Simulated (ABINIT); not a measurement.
Two runs on MgO (P6_3/mmc).

It takes space group P6_3/mmc (No. 194, hexagonal). The conventional cell has a = 3.486 Å, b = 3.486 Å, c = 4.178 Å, α = 90.00°, β = 90.00°, γ = 120.00°. Nearest to Mg lie 5 O at 2.01 to 2.09 Å. Nearest to O lie 5 Mg at 2.01 to 2.09 Å. Farther neighbours and most contacts between anions are not listed.

```
Mg O
1.0
     3.48638    0.00000    0.00000
    -1.74319    3.01929    0.00000
     0.00000    0.00000    4.17804
Mg O
2 2
Direct
  0.66667 0.33333 0.75000
  0.33333 0.66667 0.25000
  0.66667 0.33333 0.25000
  0.33333 0.66667 0.75000
```

The cell and positions are those that the Materials Project relaxed with its own functionals (PBE, PBE+U or r2SCAN), kept fixed. This is not the form that MgO usually takes at ambient conditions.

The first (ABINIT, G0W0 on PBEsol, norm-conserving files, 3×3×4 mesh, 167 bands, screening to 179.6 eV, Godby-Needs plasmon pole) moved the gap on the mesh from 3.34 eV to 5.48 eV.

**Question.** What gap does the second give (ABINIT, G0W0 on PBEsol, norm-conserving files, 3×3×4 mesh, 167 bands, screening to 179.6 eV, contour deformation)?

5.46 eV, that is −0.02 eV from the first. These two treatments agree here; that need not hold for other pole counts or grids.

The 3×3×4 mesh is coarse for this cell, which bears on the long-range parts of exchange and screening.

Wall times in the study that this comes from, which may hold more runs than are used here (ABINIT, PBEsol, MgO, 4 atoms, cutoff 38 Ha), all on 8 MPI ranks of Arm Neoverse V2, shared host:

| run | k-mesh | bands | screening cutoff | frequencies | wall time |
| --- | --- | --- | --- | --- | --- |
| SCF | 6×6×6 | – | – | – | 11 s |
| states at fixed density | 3×3×4 | 175 | – | – | 51 s |
| screening | 3×3×4 | 167 | 6.6 Ha | plasmon pole | 19 s |
| G0W0 self-energy | 3×3×4 | 167 | 6.6 Ha | plasmon pole | 2.3 min |
| screening | 3×3×4 | 167 | 6.6 Ha | – | 36 s |
| G0W0 self-energy | 3×3×4 | 167 | 6.6 Ha | contour deformation | 92 s |

Each time is that of one step. Some steps read the files of earlier runs, which need not all be listed here.

[Paths, hosts, dates, memory and timing lines, banners, echoed tables and standing remarks are left out of the program output.]

[Logs are printed without paths, hosts, clocks, repeated set-up lines and the standing remarks that a program may print on its own settings, such as how far it seeks lower states.]

[Runs of the session that timed out or met a known fault of the program may be left out.]

[Hosts, paths, dates, database ids (printed as entryN), source tags and the programs' standing remarks are cut or masked in the printed files.]

[G0W0 gaps are taken among the corrected bands and points alone; a level outside them can change the order at an edge.]

[Where the unnamed code stands beside ABINIT at settings called matched, ABINIT's density can come from a denser mesh and the files from another edition; pairs whose starting gaps differed by over 0.03 eV were left out, so agreement reads better than it is.]
